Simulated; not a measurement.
## Bands, cutoff and cost in G0W0 for Ga2Se3 (Imm2)

How do accuracy and time trade against each other in G0W0 on Ga2Se3 (Imm2)?

Calculated with an electronic-structure code; G0W0 on LDA, plane waves, PAW; PAW set soft_1.

## (1) The structure

Symmetry: Imm2, No. 44, orthorhombic system. Conventional cell: a = 3.857 Å, b = 11.667 Å, c = 5.623 Å, α = 90.00°, β = 90.00°, γ = 90.00°. Nearest to Ga lie 4 Se at 2.34 to 2.46 Å. Se has 3 Ga at 2.45 to 2.46 Å nearest. Se has 2 Ga at 2.34 Å nearest. Farther neighbours and most contacts between anions are not listed.

As a file:

```cif
data_structure
_symmetry_space_group_name_H-M 'P 1'
_symmetry_Int_Tables_number 1
_cell_length_a 6.7571
_cell_length_b 6.7571
_cell_length_c 6.7571
_cell_angle_alpha 146.830
_cell_angle_beta 60.610
_cell_angle_gamma 130.821
_cell_volume 126.55
loop_
_atom_site_label
_atom_site_type_symbol
_atom_site_fract_x
_atom_site_fract_y
_atom_site_fract_z
_atom_site_occupancy
Ga1 Ga 0.66912 0.00902 0.66010 1
Ga2 Ga 0.34892 0.00902 0.33990 1
Se3 Se 0.39763 0.23643 0.16121 1
Se4 Se 0.07522 0.23643 0.83879 1
Se5 Se 0.75911 0.25911 0.50000 1
```

The cell and positions are those that the Materials Project relaxed with its own functionals (PBE, PBE+U or r2SCAN), kept fixed.

## (2) 164 empty bands, screening to 69 eV

G0W0 replaces the xc potential by the self-energy, built once from these orbitals. Only a window of levels is corrected, while the sums run over the empty bands that the input names. This step takes PAW set soft_1 files.

The input, input.yaml:

```yaml
crystal:
  lattice:
    - [-1.92872822, 5.83371546, 2.81172783]
    - [1.92872822, -5.83371546, 2.81172783]
    - [1.92872822, 5.83371546, -2.81172783]
  atoms:
    - { symbol: Ga, position: [0.66911762, 0.00901808, 0.66009953] }
    - { symbol: Ga, position: [0.34891855, 0.00901808, 0.33990047] }
    - { symbol: Se, position: [0.3976343, 0.23642511, 0.16120919] }
    - { symbol: Se, position: [0.07521592, 0.23642511, 0.83879081] }
    - { symbol: Se, position: [0.7591136, 0.25911361, 0.5] }
kpoints:
  mp_grid: { grid: [6, 6, 6] }
hamiltonian:
  xc: lda
  pseudopotentials: { kind: paw, paw: { folder: soft_1 }, xc_functional: pbe }
scf:
  occupations: { method: fixed }
gw:
  n_empty_bands: 164
  ecut_chi: 69
  qp_bands: [v2, c2]
  qp_kpoints: band_edges
  screening: { model: contour_deformation }
```

Command:

```bash
dft run input.yaml --threads 3 --pin off --max-ram 92160MiB --backend cuda --events-out ev --progress --plain --runs-dir out --devices 1 --max-vram 13GiB
```

Numbers of over 12 decimals in the logs are rounded to 6 here.

The log of the run:

```text
GPUs: using 1 of 1 available (devices: 1).
Engine: dft, x86_64-unknown-linux-gnu
Pseudopotentials: kind: paw
Pseudopotential: Ga, paw, valence charge 13, recommended cutoff 420 eV (normal), soft_1/Ga.paw
Pseudopotential: Se, paw, valence charge 16, recommended cutoff 420 eV (normal), soft_1/Se.paw
Functional definition: SPW92
  exchange = slater_x
  correlation = pw_c
device memory: the entry about to start is reckoned to put 4.0 GiB on a device that reports 47.0 GiB free (of which the cap on the GPU budget leaves the run 13.0 GiB)
GPU FFT provider: cuFFT
GPU libraries: cuBLAS 13.8.2, cuFFT 12.4.0, cuSOLVER 12.3.4
Crystal: 5 atoms, lattice volume = 126.546 Å³
Basis set: ecut = 420 eV, 2513 PW (Γ)
Bands: 45, of which v1, the nominal top of the filled ones, is band 37 counted from 1 (36 counted from 0)
Symmetry: 4 space group operations
Space group: Imm2 (ITA 44), of the structure as read, at distance tolerance 5.0e-5 Å
k-points: 46 of 216 (time reversal used)
Non-local potential: Ga, projectors of the file, l = 0: 2, l = 1: 2, l = 2: 3, l = 3: 1
Non-local potential: Se, projectors of the file, l = 0: 2, l = 1: 2, l = 2: 3, l = 3: 1
PAW form: soft (Blöchl's): semilocal exchange-correlation on the pseudo side does not see the compensation charge
PAW frozen core: Ga, regenerated for the run's functional, and the local potential with it (the file was generated under x = pbe(κ = 0.804, μ = 0.219515), c = pbe(β = 0.066725))
PAW frozen core: Se, regenerated for the run's functional, and the local potential with it (the file was generated under x = pbe(κ = 0.804, μ = 0.219515), c = pbe(β = 0.066725))
PAW one-centre angular grid: Ga, 590 points (default); XC on 64 Gauss nodes
PAW one-centre angular grid: Se, 590 points (default); XC on 64 Gauss nodes
Initial density: superposition of atomic densities (chi_scale 0.1, normalization cell, long waves kept (reshape's long-wave potential 0.06 eV rms))
Initial wavefunctions: pseudopotential atomic-orbital guess
GPU buffer pool allocated for 110592 grid points (all kernels)
GPU transforms: local potential and band sums: pruned to the plane-wave sphere, on 45×45×45
Functional: x = slater, c = lda
SCF iter   1: F=—  HF=-23567.544922 eV  |F-HF|=—  |Δ(HF+E_count)|=         —  Δρ=5.27e-2  dr2=3.05e0  ethr=3.10e-3  ⟨swp⟩=4.7  Hψ=6587  notcnv=0  defer=273
preconditioner: auto → Resta (q_TF=auto, 2.495 Å⁻¹)  ε∞=3.0  [insulator: Δε(μ)=0.556 eV  Ē_g=15.346 eV  n_scr=38 (ndim 8)  ℏωp=21.9 eV  f_vac=0.029  ε∞_Penn≈3.0]
SCF iter   2: F=—  HF=-23566.652729 eV  |F-HF|=—  |Δ(HF+E_count)|=   8.92e-1  Δρ=2.16e-2  dr2=4.33e-1  ethr=3.10e-3  ⟨swp⟩=2.0  Hψ=3670  notcnv=0  defer=240
SCF iter   3: F=—  HF=-23566.433247 eV  |F-HF|=—  |Δ(HF+E_count)|=   2.19e-1  Δρ=9.41e-3  dr2=8.80e-2  ethr=5.86e-4  ⟨swp⟩=2.0  Hψ=3042  notcnv=0  defer=270
SCF iter   4: F=—  HF=-23566.388710 eV  |F-HF|=—  |Δ(HF+E_count)|=   4.45e-2  Δρ=1.98e-3  dr2=5.84e-3  ethr=1.19e-4  ⟨swp⟩=2.3  Hψ=3052  notcnv=0  defer=275
SCF iter   5: F=—  HF=-23566.390448 eV  |F-HF|=—  |Δ(HF+E_count)|=   1.74e-3  Δρ=5.87e-4  dr2=6.46e-4  ethr=7.90e-6  ⟨swp⟩=2.0  Hψ=3036  notcnv=0  defer=276
SCF iter   6: F=—  HF=-23566.390486 eV  |F-HF|=—  |Δ(HF+E_count)|=   3.89e-5  Δρ=1.57e-4  dr2=5.49e-5  ethr=8.73e-7  ⟨swp⟩=2.0  Hψ=3726  notcnv=0  defer=276
SCF iter   7: F=—  HF=-23566.390458 eV  |F-HF|=—  |Δ(HF+E_count)|=   2.89e-5  Δρ=6.73e-5  dr2=5.44e-6  ethr=7.43e-8  ⟨swp⟩=2.0  Hψ=3772  notcnv=0  defer=144
SCF iter   8: F=—  HF=-23566.390465 eV  |F-HF|=—  |Δ(HF+E_count)|=   6.97e-6  Δρ=2.10e-5  dr2=9.32e-7  ethr=7.35e-9  ⟨swp⟩=2.0  Hψ=3596  notcnv=0  defer=144
SCF iter   9: F=-23566.390464 eV  HF=-23566.390464 eV  |F-HF|=4.48e-8  |Δ(HF+E_count)|=   1.90e-7  Δρ=5.92e-6  dr2=4.62e-8  ethr=1.35e-10  ⟨swp⟩=8.4  Hψ=9325  notcnv=0
SCF 1 converged in 9 iterations: F = -23566.390464 eV  dr2 = 4.62e-8
  greatest PAW one-centre occupation: 1.000 electrons in one spin orbital (limit 2), on the Se atom at site 4 (counted from 0), in its partial waves of l = 2
device memory: the entry about to start is reckoned to put 4.3 GiB (of the 4.7 GiB reckoned in all, the device holds 0.4 GiB already) on a device that reports 47.5 GiB free (of which the cap on the GPU budget leaves the run 12.7 GiB)
NSCF: frozen V_eff on 46 k-points, pencils in batches of 32, up to order 180
the band table was solved once the SCF had ended and its energy, with any forces and stress, was formed, with the checks that follow a solve (8372 applications of the Hamiltonian). They found nothing against the state; the energy, forces and stress were not computed again (output.eigenvalues in the input reference)
device memory: the entry about to start is reckoned to put 4.7 GiB on a device that reports 47.9 GiB free (of which the cap on the GPU budget leaves the run 13.0 GiB)
NSCF: frozen V_eff on 46 k-points
G₀W₀ screening: q 1/46
[... further progress lines ...]
device memory: the entry about to start is reckoned to put 1.0 GiB on a device that reports 51.2 GiB free (of which the cap on the GPU budget leaves the run 13.0 GiB)
NSCF: frozen V_eff on 1 k-points
device memory: the entry about to start is reckoned to put 1.0 GiB on a device that reports 51.2 GiB free (of which the cap on the GPU budget leaves the run 13.0 GiB)
NSCF: frozen V_eff on 1 k-points
device memory: the entry about to start is reckoned to put 1.0 GiB on a device that reports 51.2 GiB free (of which the cap on the GPU budget leaves the run 13.0 GiB)
NSCF: frozen V_eff on 1 k-points
device memory: the entry about to start is reckoned to put 1.0 GiB on a device that reports 51.4 GiB free (of which the cap on the GPU budget leaves the run 13.0 GiB)
NSCF: frozen V_eff on 1 k-points
SCF converged after 9 iterations
Free energy (F): -23566.390464 eV
Harris-Foulkes:  -23566.390464 eV  (|F-HF|=4.48e-8)
Internal energy: -23566.390464 eV  (E = F + TS)
E sigma→0 (E₀):  -23566.390464 eV
Fermi energy:    6.558354 eV
--- Per-component energies (eV) ---
  E_band       = -1401.557161
  E_kinetic    = 556.210826
  E_local      = -11723.527979  (includes V_loc(G=0)·N_el)
  E_nonlocal   = -1232.679783
  E_hartree    = 6393.766450
  E_xc         = -378.874467
  E_vxc        = -382.575531  (∫ρ·V_xc dr)
  E_paw        = -9970.410544  (= ΣΔE_a)
  E_vpaw       = -1406.522192  (= ΣTr[D̂ρ^β])
  E_aug_tail   = -0.001589  (compensation charges beyond the density's cutoff)
  E_ewald      = -7220.982421
  E_core_change = 10.109042  (= ΣΔE_core)
  E_smearing   = -0.000000  (= −TS)
  E_closure    = 0.000000  (closes the sum)
  Σ components = -23566.390464   (vs F -23566.390464, Δ=0.00e0)
--- Band table (eV; the first three rows and the last of 46) ---
  k-point 0: bands = [... 33 lower, 4.4176, 5.5205, 5.5652, 6.4310, 6.9688, 8.5384, 9.9794, 10.9654, ... 4 higher]
  k-point 1: bands = [... 33 lower, 3.6259, 5.1167, 5.2425, 5.6634, 8.1489, 9.6935, 10.3163, 10.7107, ... 4 higher]
  k-point 2: bands = [... 33 lower, 3.5999, 4.2415, 4.4627, 5.0584, 8.5657, 9.0348, 9.3679, 10.0911, ... 4 higher]
  k-point 45: bands = [... 33 lower, 4.2649, 4.3166, 4.7338, 6.5584, 8.0620, 8.1608, 8.1788, 10.7072, ... 4 higher]
--- G₀W₀: contour deformation, 8 samples at zero and on the imaginary axis and 2 off it, 216 q-points, 164 empty bands' worth ---
  eigenvalues of the whole cell's RPA ε∞ on this k-mesh (on a slab, of 1 + 4πα/V) = 7.5738, 7.7382, 10.9497; static W/v taken at q = 0 is 0.108165
  gw.qp_kpoints: band_edges: 19 of 46 stored k-points solved, in 1 pass; an edge of the gap read off the rows below is read off those points alone
    valence top: of the k-points left out ik 43 came nearest to being solved in a further pass, in band 37 (counted from 1, as in the quasiparticle table): it holds the edge there only if its correction is more favourable than any solved in that band by at least 0.615 eV; those differ by 0.087 eV
    conduction bottom: of the k-points left out ik 41 came nearest to being solved in a further pass, in band 39 (counted from 1, as in the quasiparticle table): it holds the edge there only if its correction is more favourable than any solved in that band by at least 1.061 eV; those differ by 0.493 eV
  `?` marks the rows in doubt; gw_qp.tsv's column doubts and the gw_qp event give each row's grounds
    ik  band        ε_KS         Σx   Σc(E_QP)       V_xc       Z   E_QP_lin       E_QP  E_QP is
     0    36      5.5652   -18.1548     1.7310   -16.2623  0.7477     5.4026     5.4037  root
     0    37      6.4310   -17.8798     2.1107   -15.5186  0.7369     6.1770     6.1806  root
     0    38      6.9688   -10.7076    -3.0612   -14.6638  0.7734     7.8440     7.8639  root
     0    39      8.5384    -8.4362    -3.8903   -13.0819  0.7680     9.2727     9.2936  root
     3    36      4.3661   -17.0158     2.3139   -14.4343  0.7269     4.0940     4.0986  root
     3    37      4.5716   -16.6764     2.4749   -13.8972  0.7067     4.2609     4.2673  root
     3    38      8.1111    -9.3675    -3.5289   -13.7023  0.7673     8.8979     8.9170  root
     3    39      8.3242    -6.7146    -3.6563   -10.8303  0.7806     8.8120     8.7837  root ?
     9    36      5.3834   -18.0702     1.8217   -16.0705  0.7468     5.2039     5.2054  root
     9    37      6.3548   -17.7401     2.1629   -15.3138  0.7350     6.0874     6.0914  root
     9    38      7.6669   -11.4825    -3.0786   -15.4256  0.7652     8.5130     8.5315  root
     9    39      8.4916    -8.8707    -3.8564   -13.5211  0.7666     9.2674     9.2856  root
    10    36      5.0534   -17.7895     2.0370   -15.5338  0.7411     4.8323     4.8348  root
    10    37      5.4914   -17.5044     2.2151   -15.0108  0.7297     5.2078     5.2129  root
    10    38      7.8838   -10.0037    -3.4297   -14.3112  0.7683     8.7445     8.7617  root
    10    39      8.5109    -8.7452    -3.7028   -13.2250  0.7676     9.2682     9.2879  root
    11    36      4.7932   -17.3718     2.1403   -14.9864  0.7332     4.5446     4.5482  root
    11    37      5.0263   -17.1143     2.3106   -14.5090  0.7213     4.7253     4.7316  root
    11    38      8.1706   -10.4433    -3.4406   -14.7637  0.7641     9.0347     9.0506  root
    11    39      8.6330    -9.3656    -3.7157   -13.8886  0.7622     9.4234     9.4403  root
    14    36      4.9796   -17.5632     1.9320   -15.4319  0.7414     4.7783     4.7804  root
    14    37      6.2623   -17.6263     2.2511   -15.0945  0.7323     5.9768     5.9816  root
    14    38      7.9866   -10.5136    -3.4848   -14.8836  0.7646     8.8563     8.8720  root
    14    39      8.3599   -10.3879    -3.6119   -14.8691  0.7612     9.2146     9.2293  root
    16    36      4.9262   -17.7022     2.0656   -15.4126  0.7395     4.6994     4.7021  root
[...]
44    36      4.5303   -17.1691     2.2392   -14.6703  0.7309     4.2666     4.2708  root
    44    37      5.0184   -16.9361     2.5017   -14.1160  0.7110     4.6913     4.7000  root
    44    38      7.9735    -9.0638    -3.5193   -13.3716  0.7702     8.7417     8.7621  root
    44    39      8.4031    -9.0697    -3.6600   -13.5411  0.7682     9.1963     9.2146  root
    45    36      4.7338   -18.2173     1.8571   -16.1924  0.7492     4.5648     4.5661  root
    45    37      6.5584   -18.0470     2.1715   -15.6212  0.7369     6.3004     6.3041  root
    45    38      8.0620    -9.5756    -3.6164   -14.0258  0.7678     8.8782     8.8959  root
    45    39      8.1608   -10.9609    -3.6182   -15.5319  0.7585     9.1018     9.1136  root
```

Elapsed: 82 s, on 1 × NVIDIA H100 80GB HBM3 (shared by 6 runs) with 3 threads of AMD EPYC 7R13 (Zen 3), shared host; peak memory 1.8 GiB.

The column dr2 measures how far the density is from self-consistency, as an energy; F and HF (Harris–Foulkes) agree once it is small.

This step gave:

```yaml
bands_summed: 201
rpa_eps_infinity_on_this_mesh_eigenvalues: 7.574, 7.738, 10.95
plane_waves_in_the_screening_matrix: 163
q_points_in_the_mesh: 216
g0w0_gap_on_the_mesh: 1.560 eV
k_of_the_valence_top: -0.5, -0.5, -0.5
k_of_the_conduction_bottom: 0, 0, 0
starting_gap_on_the_mesh: 0.4105 eV
z_at_the_valence_top: 0.7369
z_at_the_conduction_bottom: 0.7734
least_direct_g0w0_gap_on_the_computed_points: 1.683 eV
```

The gap on the mesh goes from 0.41 eV to 1.56 eV, a correction of +1.15 eV. Between the two edge states, bare exchange in place of the xc potential would open the gap by 6.38 eV, and correlation takes back 5.23 eV.

## (3) 465 empty bands, screening to 138 eV

Another rung: the empty bands reach about as high as the screening cutoff, so the two stay in balance.

Edit input.yaml of step 2 so:

```diff
@@ -19,4 +19,4 @@
 gw:
-  n_empty_bands: 164
-  ecut_chi: 69
+  n_empty_bands: 465
+  ecut_chi: 138
   qp_bands: [v2, c2]
```

The log of the run:

```text
GPUs: using 1 of 1 available (devices: 1).
[...]
GPU FFT provider: cuFFT
GPU libraries: cuBLAS 13.8.2, cuFFT 12.4.0, cuSOLVER 12.3.4
Crystal: 5 atoms, lattice volume = 126.546 Å³
Basis set: ecut = 420 eV, 2513 PW (Γ)
Bands: 45, of which v1, the nominal top of the filled ones, is band 37 counted from 1 (36 counted from 0)
Symmetry: 4 space group operations
[...]
k-points: 46 of 216 (time reversal used)
[...]
GPU buffer pool allocated for 110592 grid points (all kernels)
[...]
SCF iter   1: F=—  HF=-23567.544922 eV  |F-HF|=—  |Δ(HF+E_count)|=         —  Δρ=5.27e-2  dr2=3.05e0  ethr=3.10e-3  ⟨swp⟩=4.7  Hψ=6587  notcnv=0  defer=273
[...]
SCF iter   9: F=-23566.390464 eV  HF=-23566.390464 eV  |F-HF|=4.48e-8  |Δ(HF+E_count)|=   1.90e-7  Δρ=5.92e-6  dr2=4.62e-8  ethr=1.35e-10  ⟨swp⟩=8.4  Hψ=9325  notcnv=0
SCF 1 converged in 9 iterations: F = -23566.390464 eV  dr2 = 4.62e-8
[...]
NSCF: frozen V_eff on 46 k-points, pencils in batches of 32, up to order 180
[...]
NSCF: frozen V_eff on 46 k-points
G₀W₀ screening: q 1/46
[... further progress lines ...]
[...]
SCF converged after 9 iterations
Free energy (F): -23566.390464 eV
[...]
Internal energy: -23566.390464 eV  (E = F + TS)
E sigma→0 (E₀):  -23566.390464 eV
Fermi energy:    6.558354 eV
[...]
--- Band table (eV; the first three rows and the last of 46) ---
  k-point 0: bands = [... 33 lower, 4.4176, 5.5205, 5.5652, 6.4310, 6.9688, 8.5384, 9.9794, 10.9654, ... 4 higher]
[...]
3    36      4.3661   -17.0158     1.9871   -14.4343  0.7251     3.8132     3.7717  root
     3    37      4.5716   -16.6764     2.1755   -13.8972  0.7046     4.0048     3.9678  root
     3    38      8.1111    -9.3675    -3.7540   -13.7023  0.7663     8.6370     8.6918  root ?
     3    39      8.3242    -6.7146    -3.7824   -10.8303  0.7805     8.6651     8.6576  root
     9    36      5.3834   -18.0702     1.5297   -16.0705  0.7443     4.8812     4.9134  root ?
     9    37      6.3548   -17.7401     1.8093   -15.3138  0.7326     5.7738     5.7378  root
     9    38      7.6669   -11.4825    -3.4659   -15.4256  0.7637     8.1797     8.1441  root ?
     9    39      8.4916    -8.8707    -4.0671   -13.5211  0.7660     9.0222     9.0749  root
    10    36      5.0534   -17.7895     1.6709   -15.5338  0.7388     4.5175     4.4686  root
[...]
10    39      8.5109    -8.7452    -4.0015   -13.2250  0.7669     9.0264     8.9892  root ?
[...]
11    39      8.6330    -9.3656    -3.9437   -13.8886  0.7612     9.1581     9.2124  root ?
    14    36      4.9796   -17.5632     1.6588   -15.4319  0.7392     4.4732     4.5071  root ?
[...]
42    36      4.8902   -17.3814     1.6525   -15.2546  0.7374     4.3810     4.4158  root ?
[...]
42    39      8.3024    -8.8867    -4.0621   -13.4252  0.7672     8.8149     8.7788  root ?
[...]
44    38      7.9735    -9.0638    -3.8266   -13.3716  0.7694     8.4935     8.4547  root ?
    44    39      8.4031    -9.0697    -3.8830   -13.5411  0.7674     8.9405     8.9915  root
    45    36      4.7338   -18.2173     1.5615   -16.1924  0.7469     4.2411     4.2704  root ?
    45    37      6.5584   -18.0470     1.8048   -15.6212  0.7343     5.9730     5.9374  root
    45    38      8.0620    -9.5756    -3.8541   -14.0258  0.7669     8.6103     8.6581  root
    45    39      8.1608   -10.9609    -3.9287   -15.5319  0.7572     8.7694     8.8032  root
```

Run time: 5 min. Hardware: 1 × NVIDIA H100 80GB HBM3 (shared by 6 runs) with 3 threads; peak memory 4.2 GiB; 9 min of CPU time.

This step gave:

| Property | Result |
| --- | --- |
| bands summed | 502 |
| RPA ε∞ on this mesh (eigenvalues) | 7.562, 7.729, 10.93 |
| plane waves in the screening matrix | 485 |
| q-points in the mesh | 216 |
| G0W0 gap on the mesh | 1.642 eV |
| k of the valence top | -0.5, -0.5, -0.5 |
| k of the conduction bottom | 0, 0, 0 |
| starting gap on the mesh | 0.4105 eV |
| Z at the valence top | 0.7343 |
| Z at the conduction bottom | 0.7723 |
| least direct G0W0 gap on the computed points | 1.760 eV |

Against the run with 6×6×6 mesh, 164 empty bands, screening to 69 eV, PAW set soft_1 files, the gap moves by +0.08 eV.

(Part 1 of 2 ends here.)

[Paths, hosts, dates, memory and timing lines, banners, echoed tables and standing remarks are left out of the program output.]

[Logs are printed without paths, hosts, clocks, repeated set-up lines and the standing remarks that a program may print on its own settings, such as how far it seeks lower states.]

[Runs of the session that timed out or met a known fault of the program may be left out.]

[Cells called generated may have been cut or substituted from an entry of the Crystallography Open Database or the Materials Project.]

[Hosts, paths, dates, database ids (printed as entryN), source tags and the programs' standing remarks are cut or masked in the printed files.]
